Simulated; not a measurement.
**The hydrogen interstitial H_i (antibonding, by N) in GaN (P6_3mc) at charge +1**

How does the lattice of GaN (P6_3mc) respond to H_i (antibonding, by N) at charge +1, and which states lie at the filling edge? The model is a cell of 72 host atoms with 1 H put in.

Main program and level: unnamed code; plane-wave PAW DFT, r2SCAN; relaxation and single points of a defect supercell at fixed charge in a uniform background.

### 1. The structure

The cell holds 73 atoms: 36 Ga, 36 N and 1 H. Cell: a = 9.407 Å, b = 9.407 Å, c = 10.212 Å, α = 90.0°, β = 90.0°, γ = 120.0°. It derives from GaN (space group P6_3mc). Nearest the centre at fractional (0.614, 0.562, 0.405): H73 at 0.00 Å, N35 at 1.01 Å, Ga58 at 1.84 Å, Ga34 at 1.84 Å, Ga33 at 1.86 Å, N67 at 2.38 Å, N43 at 2.38 Å, N60 at 2.72 Å. The cell carries charge +1.

Structure file:

```xyz
73
Lattice="9.4066 0.0000 0.0000 -4.7033 8.1463 0.0000 0.0000 0.0000 10.2121" Properties=species:S:1:pos:R:3 pbc="T T T"
Ga    1.5678    0.9051    2.5485
Ga    0.0000    1.8103    5.1015
N     1.5678    0.9051    4.4724
N     0.0000    1.8103    1.9193
Ga    1.5678    0.9051    7.6545
Ga    0.0000    1.8103   10.2076
N     1.5678    0.9051    9.5785
N     0.0000    1.8103    7.0254
Ga    0.0000    3.6206    2.5485
Ga   -1.5678    4.5257    5.1015
N     0.0000    3.6206    4.4724
N    -1.5678    4.5257    1.9193
Ga    0.0000    3.6206    7.6545
Ga   -1.5678    4.5257   10.2076
N     0.0000    3.6206    9.5785
N    -1.5678    4.5257    7.0254
Ga   -1.5678    6.3360    2.5485
Ga   -3.1355    7.2412    5.1015
N    -1.5678    6.3360    4.4724
N    -3.1355    7.2412    1.9193
Ga   -1.5678    6.3360    7.6545
Ga   -3.1355    7.2412   10.2076
N    -1.5678    6.3360    9.5785
N    -3.1355    7.2412    7.0254
Ga    4.7033    0.9051    2.5485
Ga    3.1355    1.8103    5.1015
N     4.7033    0.9051    4.4724
N     3.1355    1.8103    1.9193
Ga    4.7033    0.9051    7.6545
Ga    3.1355    1.8103   10.2076
N     4.7033    0.9051    9.5785
N     3.1355    1.8103    7.0254
Ga    3.1355    3.6206    2.5485
Ga    1.5678    4.5257    5.1015
N     3.1355    3.6206    4.4724
N     1.5678    4.5257    1.9193
Ga    3.1355    3.6206    7.6545
Ga    1.5678    4.5257   10.2076
N     3.1355    3.6206    9.5785
N     1.5678    4.5257    7.0254
Ga    1.5678    6.3360    2.5485
Ga    0.0000    7.2412    5.1015
N     1.5678    6.3360    4.4724
N     0.0000    7.2412    1.9193
Ga    1.5678    6.3360    7.6545
Ga    0.0000    7.2412   10.2076
N     1.5678    6.3360    9.5785
N     0.0000    7.2412    7.0254
Ga    7.8388    0.9051    2.5485
Ga    6.2710    1.8103    5.1015
N     7.8388    0.9051    4.4724
N     6.2710    1.8103    1.9193
Ga    7.8388    0.9051    7.6545
Ga    6.2710    1.8103   10.2076
N     7.8388    0.9051    9.5785
N     6.2710    1.8103    7.0254
Ga    6.2710    3.6206    2.5485
Ga    4.7033    4.5257    5.1015
N     6.2710    3.6206    4.4724
N     4.7033    4.5257    1.9193
Ga    6.2710    3.6206    7.6545
Ga    4.7033    4.5257   10.2076
N     6.2710    3.6206    9.5785
N     4.7033    4.5257    7.0254
Ga    4.7033    6.3360    2.5485
Ga    3.1355    7.2412    5.1015
N     4.7033    6.3360    4.4724
N     3.1355    7.2412    1.9193
Ga    4.7033    6.3360    7.6545
Ga    3.1355    7.2412   10.2076
N     4.7033    6.3360    9.5785
N     3.1355    7.2412    7.0254
H     3.1355    4.5773    4.1401
```

Screening for the image-charge correction: ε∞ = (5.83, 5.83, 6.02), ε0 = (10.10, 10.10, 11.19), computed on the host (DFPT, PBEsol, on the r2SCAN cell), and a cell off the functional's own equilibrium shifts the ionic part.

The relaxed host is scaled by −1.5 % along all axes; the dielectric constants are those of the unstrained host.

The cell's shortest repeat is 9.4 Å.

### 2. Relaxing the atoms, r2SCAN

Random displacements of about 0.05 Å break the site symmetry at the start, so that the relaxation can reach a distorted minimum if there is one. Forces are taken at one point at (¼, ¼, ¼). The cell holds 1 electron fewer than the neutral one, with a uniform background that keeps it neutral on the whole.

qp1.relax/input.yaml

```yaml
crystal:
  lattice:
    - [9.40657037, 0.0, 0.0]
    - [-4.70328518, 8.1463289, 0.0]
    - [0.0, 0.0, 10.21214828]
  atoms:
    - { symbol: Ga, position: [0.22222222, 0.11111111, 0.24955312] }
    - { symbol: Ga, position: [0.11111111, 0.22222222, 0.49955312] }
    - { symbol: "N", position: [0.22222222, 0.11111111, 0.43794688] }
    - { symbol: "N", position: [0.11111111, 0.22222222, 0.18794688] }
    - { symbol: Ga, position: [0.22222222, 0.11111111, 0.74955312] }
    - { symbol: Ga, position: [0.11111111, 0.22222222, 0.99955312] }
    - { symbol: "N", position: [0.22222222, 0.11111111, 0.93794688] }
    - { symbol: "N", position: [0.11111111, 0.22222222, 0.68794688] }
    - { symbol: Ga, position: [0.22222222, 0.44444444, 0.24955312] }
    - { symbol: Ga, position: [0.11111111, 0.55555556, 0.49955312] }
    - { symbol: "N", position: [0.22222222, 0.44444444, 0.43794688] }
    - { symbol: "N", position: [0.11111111, 0.55555556, 0.18794688] }
    - { symbol: Ga, position: [0.22222222, 0.44444444, 0.74955312] }
    - { symbol: Ga, position: [0.11111111, 0.55555556, 0.99955312] }
    - { symbol: "N", position: [0.22222222, 0.44444444, 0.93794688] }
    - { symbol: "N", position: [0.11111111, 0.55555556, 0.68794688] }
    - { symbol: Ga, position: [0.22222222, 0.77777778, 0.24955312] }
    - { symbol: Ga, position: [0.11111111, 0.88888889, 0.49955312] }
    - { symbol: "N", position: [0.22222222, 0.77777778, 0.43794688] }
    - { symbol: "N", position: [0.11111111, 0.88888889, 0.18794688] }
    - { symbol: Ga, position: [0.22222222, 0.77777778, 0.74955312] }
    - { symbol: Ga, position: [0.11111111, 0.88888889, 0.99955312] }
    - { symbol: "N", position: [0.22222222, 0.77777778, 0.93794688] }
    - { symbol: "N", position: [0.11111111, 0.88888889, 0.68794688] }
    - { symbol: Ga, position: [0.55555556, 0.11111111, 0.24955312] }
    - { symbol: Ga, position: [0.44444444, 0.22222222, 0.49955312] }
    - { symbol: "N", position: [0.55555556, 0.11111111, 0.43794688] }
    - { symbol: "N", position: [0.44444444, 0.22222222, 0.18794688] }
    - { symbol: Ga, position: [0.55555556, 0.11111111, 0.74955312] }
    - { symbol: Ga, position: [0.44444444, 0.22222222, 0.99955312] }
    - { symbol: "N", position: [0.55555556, 0.11111111, 0.93794688] }
    - { symbol: "N", position: [0.44444444, 0.22222222, 0.68794688] }
    - { symbol: Ga, position: [0.55555556, 0.44444444, 0.24955312] }
    - { symbol: Ga, position: [0.44444444, 0.55555556, 0.49955312] }
    - { symbol: "N", position: [0.55555556, 0.44444444, 0.43794688] }
    - { symbol: "N", position: [0.44444444, 0.55555556, 0.18794688] }
    - { symbol: Ga, position: [0.55555556, 0.44444444, 0.74955312] }
    - { symbol: Ga, position: [0.44444444, 0.55555556, 0.99955312] }
    - { symbol: "N", position: [0.55555556, 0.44444444, 0.93794688] }
    - { symbol: "N", position: [0.44444444, 0.55555556, 0.68794688] }
    - { symbol: Ga, position: [0.55555556, 0.77777778, 0.24955312] }
    - { symbol: Ga, position: [0.44444444, 0.88888889, 0.49955312] }
    - { symbol: "N", position: [0.55555556, 0.77777778, 0.43794688] }
    - { symbol: "N", position: [0.44444444, 0.88888889, 0.18794688] }
    - { symbol: Ga, position: [0.55555556, 0.77777778, 0.74955312] }
    - { symbol: Ga, position: [0.44444444, 0.88888889, 0.99955312] }
    - { symbol: "N", position: [0.55555556, 0.77777778, 0.93794688] }
    - { symbol: "N", position: [0.44444444, 0.88888889, 0.68794688] }
    - { symbol: Ga, position: [0.88888889, 0.11111111, 0.24955312] }
    - { symbol: Ga, position: [0.77777778, 0.22222222, 0.49955312] }
    - { symbol: "N", position: [0.88888889, 0.11111111, 0.43794688] }
    - { symbol: "N", position: [0.77777778, 0.22222222, 0.18794688] }
    - { symbol: Ga, position: [0.88888889, 0.11111111, 0.74955312] }
    - { symbol: Ga, position: [0.77777778, 0.22222222, 0.99955312] }
    - { symbol: "N", position: [0.88888889, 0.11111111, 0.93794688] }
    - { symbol: "N", position: [0.77777778, 0.22222222, 0.68794688] }
    - { symbol: Ga, position: [0.88888889, 0.44444444, 0.24955312] }
    - { symbol: Ga, position: [0.77777778, 0.55555556, 0.49955312] }
    - { symbol: "N", position: [0.88888889, 0.44444444, 0.43794688] }
    - { symbol: "N", position: [0.77777778, 0.55555556, 0.18794688] }
    - { symbol: Ga, position: [0.88888889, 0.44444444, 0.74955312] }
    - { symbol: Ga, position: [0.77777778, 0.55555556, 0.99955312] }
    - { symbol: "N", position: [0.88888889, 0.44444444, 0.93794688] }
    - { symbol: "N", position: [0.77777778, 0.55555556, 0.68794688] }
    - { symbol: Ga, position: [0.88888889, 0.77777778, 0.24955312] }
    - { symbol: Ga, position: [0.77777778, 0.88888889, 0.49955312] }
    - { symbol: "N", position: [0.88888889, 0.77777778, 0.43794688] }
    - { symbol: "N", position: [0.77777778, 0.88888889, 0.18794688] }
    - { symbol: Ga, position: [0.88888889, 0.77777778, 0.74955312] }
    - { symbol: Ga, position: [0.77777778, 0.88888889, 0.99955312] }
    - { symbol: "N", position: [0.88888889, 0.77777778, 0.93794688] }
    - { symbol: "N", position: [0.77777778, 0.88888889, 0.68794688] }
    - { symbol: H, position: [0.614274, 0.561881, 0.405413] }
  host:
    repeats: [3, 3, 2]
    atoms:
      - { symbol: Ga, position: [0.66666667, 0.33333333, 0.49910624] }
      - { symbol: Ga, position: [0.33333333, 0.66666667, 0.99910624] }
      - { symbol: "N", position: [0.66666667, 0.33333333, 0.87589376] }
      - { symbol: "N", position: [0.33333333, 0.66666667, 0.37589376] }
total_charge: 1
basis:
  ecutwfc: 500
  xc_grid: 2
hamiltonian:
  xc: r2scan
  pseudopotentials: { kind: paw, paw: { folder: soft_1 } }
kpoints:
  mp_grid: { grid: [1, 1, 1], shift: [0.25, 0.25, 0.25] }
scf:
  occupations: { method: fixed }
  max_iter: 100
output:
  forces: true
  charged_corrections:
    epsilon: [5.83, 5.83, 6.02]
    static_epsilon: [10.1, 10.1, 11.19]
    defect_position: [0.614274, 0.561881, 0.405413]
relax:
  f_tol: 0.02
  max_steps: 80
  random_displacement: { amplitude: 0.05, seed: 7887 }
checkpoint:
  write: "../qp1.relax.run"
  compress: false
  write_wavefunctions: true
  write_every: 100000
```

The run is started by

```bash
dft run input.yaml --threads 8 --pin off --max-ram 15073MiB --backend cpu --events-out ev --progress --plain --runs-dir out
```

Numbers of over 12 decimals in the logs are rounded to 6 here.

The log of the run:

```text
[... repeated set-up lines and file paths are left out, and long positions are rounded to six places ...]
Engine: dft, aarch64-unknown-linux-gnu
Pseudopotentials: kind: paw
Pseudopotential: Ga, paw, valence charge 13, recommended cutoff 500 eV (meta_gga), soft_1/Ga.paw
Pseudopotential: N, paw, valence charge 5, recommended cutoff 500 eV (meta_gga), soft_1/N.paw
Pseudopotential: H, paw, valence charge 1, recommended cutoff 500 eV (meta_gga), soft_1/H.paw
Functional definition: r2SCAN
  parameter k0 = 0.174
  parameter k1 = 0.065
  parameter a1 = 4.9479
  exchange = r2scan_x(k0 = k0, k1 = k1, a1 = a1)
  correlation = r2scan_c
Crystal: 73 atoms, lattice volume = 782.547 Å³
Basis set: ecut = 500 eV, 19861 PW (Γ), exchange–correlation on 144×144×150 points (8 copies of the dense FFT grid, shifted against one another)
Bands: 397, of which v1, the nominal top of the filled ones, is band 324 counted from 1 (323 counted from 0)
Symmetry: 1 space group operations
k-points: 1
Non-local potential: Ga, projectors of the file, l = 0: 2, l = 1: 2, l = 2: 3, l = 3: 1
Non-local potential: N, projectors of the file, l = 0: 2, l = 1: 2, l = 2: 1
Non-local potential: H, projectors of the file, l = 0: 2, l = 1: 1
PAW form: soft (Blöchl's): semilocal exchange-correlation on the pseudo side does not see the compensation charge
PAW frozen core: Ga, regenerated for the run's functional (the file was generated under x = pbe(κ = 0.804, μ = 0.219515), c = pbe(β = 0.066725))
PAW frozen core: N, regenerated for the run's functional (the file was generated under x = pbe(κ = 0.804, μ = 0.219515), c = pbe(β = 0.066725))
PAW one-centre angular grid: Ga, 590 points (default); XC on 160 Gauss nodes
PAW one-centre angular grid: N, 302 points (default); XC on 160 Gauss nodes
PAW one-centre angular grid: H, 302 points (default); XC on 160 Gauss nodes
Initial density: superposition of atomic densities (chi_scale 0.1, normalization cell, long waves kept (reshape's long-wave potential 0.05 eV rms))
Initial wavefunctions: pseudopotential atomic-orbital guess
Functional: x = r2scan, c = r2scan; τ floored in thin density (d = 2e-4 eV/Å³)
SCF iter   1: F=—  HF=-150394.866224 eV  |F-HF|=—  |Δ(HF+E_count)|=         —  Δρ=1.26e-1  dr2=9.94e1  dr2_τ=1.16e1  ethr=3.10e-3  ⟨swp⟩=4.0  Hψ=1059  notcnv=0  defer=69
preconditioner: auto → Resta (q_TF=auto, 2.644 Å⁻¹)  ε∞=4.4  [insulator: Δε(μ)=4.751 eV  Ē_g=18.378 eV  n_scr=236 (ndim 8)  ℏωp=33.8 eV  f_vac=0.000  ε∞_Penn≈4.4]
SCF iter   2: F=—  HF=-150372.833749 eV  |F-HF|=—  |Δ(HF+E_count)|=    2.20e1  Δρ=5.48e-2  dr2=1.37e1  dr2_τ=1.40e0  ethr=3.10e-3  ⟨swp⟩=3.0  Hψ=763  notcnv=0  defer=71
SCF iter   3: F=—  HF=-150373.987487 eV  |F-HF|=—  |Δ(HF+E_count)|=    1.15e0  Δρ=1.88e-2  dr2=2.10e0  dr2_τ=1.33e-1  ethr=2.11e-3  ⟨swp⟩=2.0  Hψ=543  notcnv=0  defer=70
SCF iter   4: F=—  HF=-150373.879426 eV  |F-HF|=—  |Δ(HF+E_count)|=   1.08e-1  Δρ=4.11e-3  dr2=7.85e-2  dr2_τ=4.77e-3  ethr=3.24e-4  ⟨swp⟩=4.0  Hψ=656  notcnv=0  defer=71
SCF iter   5: F=—  HF=-150373.930907 eV  |F-HF|=—  |Δ(HF+E_count)|=   5.15e-2  Δρ=1.87e-3  dr2=2.52e-2  dr2_τ=3.26e-3  ethr=1.21e-5  ⟨swp⟩=3.0  Hψ=765  notcnv=0  defer=71
SCF iter   6: F=—  HF=-150373.921227 eV  |F-HF|=—  |Δ(HF+E_count)|=   9.68e-3  Δρ=3.78e-4  dr2=1.20e-3  dr2_τ=4.97e-5  ethr=3.89e-6  ⟨swp⟩=3.0  Hψ=765  notcnv=0  defer=71
SCF iter   7: F=—  HF=-150373.921203 eV  |F-HF|=—  |Δ(HF+E_count)|=   2.41e-5  Δρ=1.44e-4  dr2=1.14e-4  dr2_τ=1.63e-5  ethr=1.85e-7  ⟨swp⟩=2.0  Hψ=756  notcnv=0  defer=71
SCF iter   8: F=—  HF=-150373.921257 eV  |F-HF|=—  |Δ(HF+E_count)|=   5.44e-5  Δρ=6.12e-5  dr2=2.77e-5  dr2_τ=1.48e-6  ethr=1.76e-8  ⟨swp⟩=3.0  Hψ=654  notcnv=0  defer=71
SCF iter   9: F=-150373.921260 eV  HF=-150373.921263 eV  |F-HF|=2.51e-6  |Δ(HF+E_count)|=   5.64e-6  Δρ=2.19e-5  dr2=3.88e-6  dr2_τ=3.91e-7  ethr=1.54e-9  ⟨swp⟩=4.0  Hψ=1275  notcnv=0
SCF 1 converged in 9 iterations: F = -150373.921260 eV  dr2 = 3.88e-6
  greatest PAW one-centre occupation: 0.995 electrons in one spin orbital (limit 2), on the Ga atom at site 33 (counted from 0), in its partial waves of l = 2
relax step   1: F+E_penalty+E_count = -150373.92126012 eV  Δ(F+E_penalty+E_count) = +0.000e0 eV  max|allowed force component| = 4.128e0 eV/Å  Δτ_max = 0.0000 Å  (9 SCF iters, dr2 threshold 1.00e-5 eV, accepted)
[... the SCF cycles and remarks between the steps are left out from here to the last step ...]
relax step   2: F+E_penalty+E_count = -150376.02964142 eV  Δ(F+E_penalty+E_count) = -2.108e0 eV  max|allowed force component| = 1.459e0 eV/Å  Δτ_max = 0.1297 Å  (6 SCF iters, dr2 threshold 1.00e-4 eV, accepted)
relax step   3: F+E_penalty+E_count = -150376.08028079 eV  Δ(F+E_penalty+E_count) = -5.064e-2 eV  max|allowed force component| = 8.030e0 eV/Å  Δτ_max = 0.1317 Å  (6 SCF iters, dr2 threshold 1.00e-4 eV, accepted)
relax step   4: F+E_penalty+E_count = -150376.61086843 eV  Δ(F+E_penalty+E_count) = -5.306e-1 eV  max|allowed force component| = 7.011e-1 eV/Å  Δτ_max = 0.1612 Å  (5 SCF iters, dr2 threshold 1.00e-4 eV, accepted)
relax step   5: F+E_penalty+E_count = -150376.62526262 eV  Δ(F+E_penalty+E_count) = -1.439e-2 eV  max|allowed force component| = 6.684e-2 eV/Å  Δτ_max = 0.0351 Å  (5 SCF iters, dr2 threshold 3.07e-5 eV, accepted)
relax step   6: F+E_penalty+E_count = -150376.62784499 eV  Δ(F+E_penalty+E_count) = -2.582e-3 eV  max|allowed force component| = 5.356e-2 eV/Å  Δτ_max = 0.0215 Å  (7 SCF iters, accepted)
SCF iter   1: F=—  HF=-150376.628282 eV  |F-HF|=—  |Δ(HF+E_count)|=         —  Δρ=5.86e-4  dr2=9.78e-4  dr2_τ=2.88e-3  ethr=1.42e-6  ⟨swp⟩=5.0  Hψ=1003  notcnv=0  defer=71
SCF iter   2: F=—  HF=-150376.628824 eV  |F-HF|=—  |Δ(HF+E_count)|=   5.42e-4  Δρ=3.08e-4  dr2=2.71e-4  dr2_τ=7.65e-6  ethr=1.51e-7  ⟨swp⟩=2.0  Hψ=758  notcnv=0  defer=71
SCF iter   3: F=—  HF=-150376.628846 eV  |F-HF|=—  |Δ(HF+E_count)|=   2.21e-5  Δρ=4.57e-5  dr2=1.47e-5  dr2_τ=2.46e-6  ethr=4.18e-8  ⟨swp⟩=3.0  Hψ=653  notcnv=0  defer=68
SCF iter   4: F=—  HF=-150376.628606 eV  |F-HF|=—  |Δ(HF+E_count)|=   2.40e-4  Δρ=2.18e-5  dr2=2.72e-6  dr2_τ=4.48e-7  ethr=2.26e-9  ⟨swp⟩=3.0  Hψ=684  notcnv=0  defer=68
SCF iter   5: F=—  HF=-150376.628606 eV  |F-HF|=—  |Δ(HF+E_count)|=   1.05e-8  Δρ=6.76e-6  dr2=3.22e-7  dr2_τ=1.16e-8  ethr=4.20e-10  ⟨swp⟩=3.0  Hψ=654  notcnv=0  defer=68
SCF iter   6: F=-150376.628606 eV  HF=-150376.628606 eV  |F-HF|=5.34e-8  |Δ(HF+E_count)|=   7.01e-8  Δρ=2.62e-6  dr2=4.12e-8  dr2_τ=3.38e-9  ethr=1.54e-11  ⟨swp⟩=4.0  Hψ=1331  notcnv=0
SCF 7 converged in 6 iterations: F = -150376.628606 eV  dr2 = 4.12e-8
relax step   7: F+E_penalty+E_count = -150376.62860625 eV  Δ(F+E_penalty+E_count) = -7.613e-4 eV  max|allowed force component| = 1.233e-2 eV/Å  Δτ_max = 0.0081 Å  (6 SCF iters, accepted)
NSCF: frozen V_eff on 1 k-points
the band table was solved once a step of the walk had ended and its energy, with any forces and stress, was formed, with the checks that follow a solve (1524 applications of the Hamiltonian). They found nothing against the state; [...]
iter 1 solved again at ethr=6.38e-12 eV; its pass at ethr=3.10e-3 eV (dr2=4.14e-8 eV) is discarded
SCF iter   1: F=—  HF=-150376.628606 eV  |F-HF|=—  |Δ(HF+E_count)|=         —  Δρ=2.62e-6  dr2=4.13e-8  dr2_τ=3.38e-9  ethr=6.38e-12  ⟨swp⟩=2.0  Hψ=1405  notcnv=0
SCF iter   2: F=-150376.628606 eV  HF=-150376.628606 eV  |F-HF|=3.87e-9  |Δ(HF+E_count)|=   1.54e-8  Δρ=1.10e-6  dr2=9.26e-9  dr2_τ=5.49e-10  ethr=6.37e-12  ⟨swp⟩=4.0  Hψ=1271  notcnv=0
SCF 8 converged in 2 iterations: F = -150376.628606 eV  dr2 = 9.26e-9
NSCF: frozen V_eff on 1 k-points
the band table was solved once a step of the walk had ended and its energy, with any forces and stress, was formed, with the checks that follow a solve (1115 applications of the Hamiltonian). They found nothing against the state; [...]
SCF converged after 2 iterations
Free energy (F): -150376.628606 eV
Harris-Foulkes:  -150376.628606 eV  (|F-HF|=3.87e-9)
Internal energy: -150376.628606 eV  (E = F + TS)
E sigma→0 (E₀):  -150376.628606 eV
Fermi energy:    9.865712 eV
--- Per-component energies (eV) ---
  E_band       = -134.405185
  E_kinetic    = 8731.829382
  E_local      = -49677.692958  (includes V_loc(G=0)·N_el)
  E_nonlocal   = -1904.856624
  E_hartree    = 31899.943405
  E_xc         = -4197.517448
  E_vxc        = -5077.497125  (∫ρ·V_xc dr)
  E_paw        = -77096.758821  (= ΣΔE_a)
  E_vpaw       = -16281.887699  (= ΣTr[D̂ρ^β])
  E_aug_tail   = 0.000926  (compensation charges beyond the density's cutoff)
  E_vtau       = 275.811670  (kinetic-family band-sum trace: ∫τ·v_τ [+ j·A + Jᵃ·Aᵃ] dr)
  E_ewald      = -58107.001783
  E_core_change = -24.574685  (= ΣΔE_core)
  E_smearing   = -0.000000  (= −TS)
  E_closure    = -0.000000  (closes the sum)
  E_deformation_potential = 18.972181  (in the stress; not in F)
  Σ components = -150376.628606   (vs F -150376.628606, Δ=0.00e0)
--- Forces (eV/Å), atoms counted from 1 ---
  atom   1  Ga     0.00123044     0.00066030    -0.00084551
  atom   2  Ga     0.00147885     0.00045839    -0.00094704
  [... 30 atoms left out ...]
  atom  33  Ga    -0.00111778     0.00102506    -0.00557428
  atom  34  Ga     0.00510762    -0.00064694    -0.00227328
  atom  35  N     -0.01086641    -0.00770088     0.01239648
  atom  36  N      0.00123069     0.00004641     0.00009533
  [... 6 atoms left out ...]
  atom  43  N     -0.00021179     0.00003416    -0.00040237
  [... 14 atoms left out ...]
  atom  58  Ga     0.00089733     0.00113696     0.00183708
  [... 1 atom left out ...]
  atom  60  N     -0.00013353     0.00041211     0.00199272
  [... 5 atoms left out ...]
  atom  66  Ga     0.00109832     0.00044492    -0.00060580
  atom  67  N     -0.00162892     0.00046467    -0.00207466
  [... 5 atoms left out ...]
  atom  73  H      0.00765651     0.00265494    -0.00918967
  max |Σ_I F_I| component: 4.36e-3 eV/Å
--- Charged-cell corrections in eV (Makov–Payne, q = +1.000 e, ε = [10.100, 10.100, 11.190]) ---
  F (periodic)     = -150376.628606  (uncorrected; the corrections below are reported, never added to it)
  E_corr1          = +0.213073  (monopole, q²α_M/2ε̄L, of the cell on which ε is isotropic)
  F Makov-Payne    = -150376.415533  (F + E_corr1; no measured alignment; for a localised charge, not one spread in a band: unchecked)
  no potential alignment in this run, which stands beside a crystal: run the host's input off dft write-host-input, and read the two finished runs by dft place-levels (neither reads a slab, a wire or a sheet, whose cell leaves a vacuum)
--- Band table (eV) ---
  k-point 0: bands = ["-7.7928", "-6.7386", "-6.5478", "-6.5136", [... 389 left out ...] "19.6206", "19.6433", "19.8114", "19.9422"]
--- Relaxed structure (7 steps of the walk, 7 accepted, 0 SCFs on fresh bases) ---
  F+E_penalty+E_count = -150376.62860625 eV   max|allowed force component| = 1.233e-2 eV/Å
  atoms:
    - { symbol: Ga, position: [0.220415, 0.108760, 0.248562] }
    - { symbol: Ga, position: [0.108766, 0.221002, 0.500629] }
    [... 30 atoms left out ...]
    - { symbol: Ga, position: [0.552860, 0.436932, 0.235883] }
    - { symbol: Ga, position: [0.431672, 0.557560, 0.507839] }
    - { symbol: N, position: [0.564435, 0.460240, 0.434284] }
    - { symbol: N, position: [0.444022, 0.553227, 0.188119] }
    [... 6 atoms left out ...]
    - { symbol: N, position: [0.554305, 0.775888, 0.438841] }
    [... 14 atoms left out ...]
    - { symbol: Ga, position: [0.793455, 0.557643, 0.507898] }
    [... 1 atom left out ...]
    - { symbol: N, position: [0.777910, 0.553417, 0.187938] }
    [... 5 atoms left out ...]
    - { symbol: Ga, position: [0.777474, 0.888222, 0.501410] }
    - { symbol: N, position: [0.888196, 0.775898, 0.438601] }
    [... 5 atoms left out ...]
    - { symbol: H, position: [0.624703, 0.580758, 0.402622] }
```

Wall time 96 s (8 threads of Arm Neoverse V2, shared host); peak memory 2.7 GiB; 12 min of CPU time.

(Continued in part 2 of 2.)

[Logs are printed without paths, hosts, clocks, repeated set-up lines and the standing remarks that a program may print on its own settings, such as how far it seeks lower states.]

[Hosts, paths, dates, database ids (printed as entryN), source tags and the programs' standing remarks are cut or masked in the printed files.]

[A defect's name tells the site on which it was built; relaxed atoms can leave that site.]

[For some hosts the program warned that the k-mesh of the response run may be too coarse for force constants and the static dielectric constant; such warnings are not shown here.]
